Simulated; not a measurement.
# GaN: gap against volume, fitted and tested on a withheld row

System: GaN, 1 Ga and 1 N in the cell, space group F-43m. From the study “GaN: band edges against volume”.

Method: DFT r2SCAN, spin-orbit coupling, plane waves, PAW; PAW set soft_1. Settings shared by all rows: cutoff 600 eV, 8×8×8 k-mesh, Gaussian occupations, smearing width 0.01 eV, PAW set soft 1. A parabola through the 5 volumes nearest rest with the conduction minimum at Γ gives dE_g/dlnV = -6.74 eV at V/V0 = 1, and the pressures give a bulk modulus of 197 GPa there, so the gap moves by 34 meV/GPa. Semilocal functionals usually give gaps that are too small, and light masses that are too light along with them.

Each row is one run; the cell is scaled evenly and the fractional positions agree within 0.0002.

The table, with one value held back (times on 4 threads of Intel Xeon at 2.50GHz (Skylake/Cascade Lake), shared host):

```
volume (Å³/atom)  gap (eV)  time
          10.009     3.027  23 s
           10.35     2.802  19 s
          10.691     2.584  20 s
          10.919         ?  24 s
          11.146     2.304  22 s
          11.374     2.167  25 s
          11.601     2.034  27 s
          11.829     1.903  22 s
          12.056     1.775  21 s
```

What gap should the row at volume = 10.919 Å³/atom hold? Fit a suitable law to the other rows.

**Law.** While the same band edges bound the gap, it moves smoothly with the deformation; a parabola in u = ln(V/11.146) holds the slope and its change. In symbols, E_g = c0 + c1 u + c2 u², with gap in eV.

**Fit.** Least squares on 8 rows gives c0 = 2.30361, c1 = -6.73139 and c2 = -0.073146.

| volume (Å³/atom) | u | computed | fit | computed − fit |
| --- | --- | --- | --- | --- |
| 10.009 | -0.1076 | 3.027 | 3.0270 | 0.0000 |
| 10.35 | -0.074094 | 2.802 | 2.8020 | 0.0000 |
| 10.691 | -0.041678 | 2.584 | 2.5840 | 0.0000 |
| 11.146 | 0 | 2.304 | 2.3036 | 0.0004 |
| 11.374 | 0.020249 | 2.167 | 2.1673 | -0.0003 |
| 11.601 | 0.040011 | 2.034 | 2.0342 | -0.0002 |
| 11.829 | 0.059473 | 1.903 | 1.9030 | 0.0000 |
| 12.056 | 0.078482 | 1.775 | 1.7749 | 0.0001 |

The slope at u = 0 is -6.73 eV per unit of ln V, the volume deformation potential of the gap.

**Prediction.** At volume = 10.919 Å³/atom, u = -0.020576, so the law predicts 2.4421 eV. The computed value is 2.443 eV, 0.0009 above the prediction (under 0.1 % of it). The row lies between fitted rows, so this is an interpolation. The miss is 4.9 times the rms residual of the fit, 0.0002.

[Launcher and loader lines and one remark on files are left out of these logs.]

[Logs are printed without paths, hosts, clocks, repeated set-up lines and the standing remarks that a program may print on its own settings, such as how far it seeks lower states.]

[Hosts, paths, dates, database ids (printed as entryN), source tags and the programs' standing remarks are cut or masked in the printed files.]
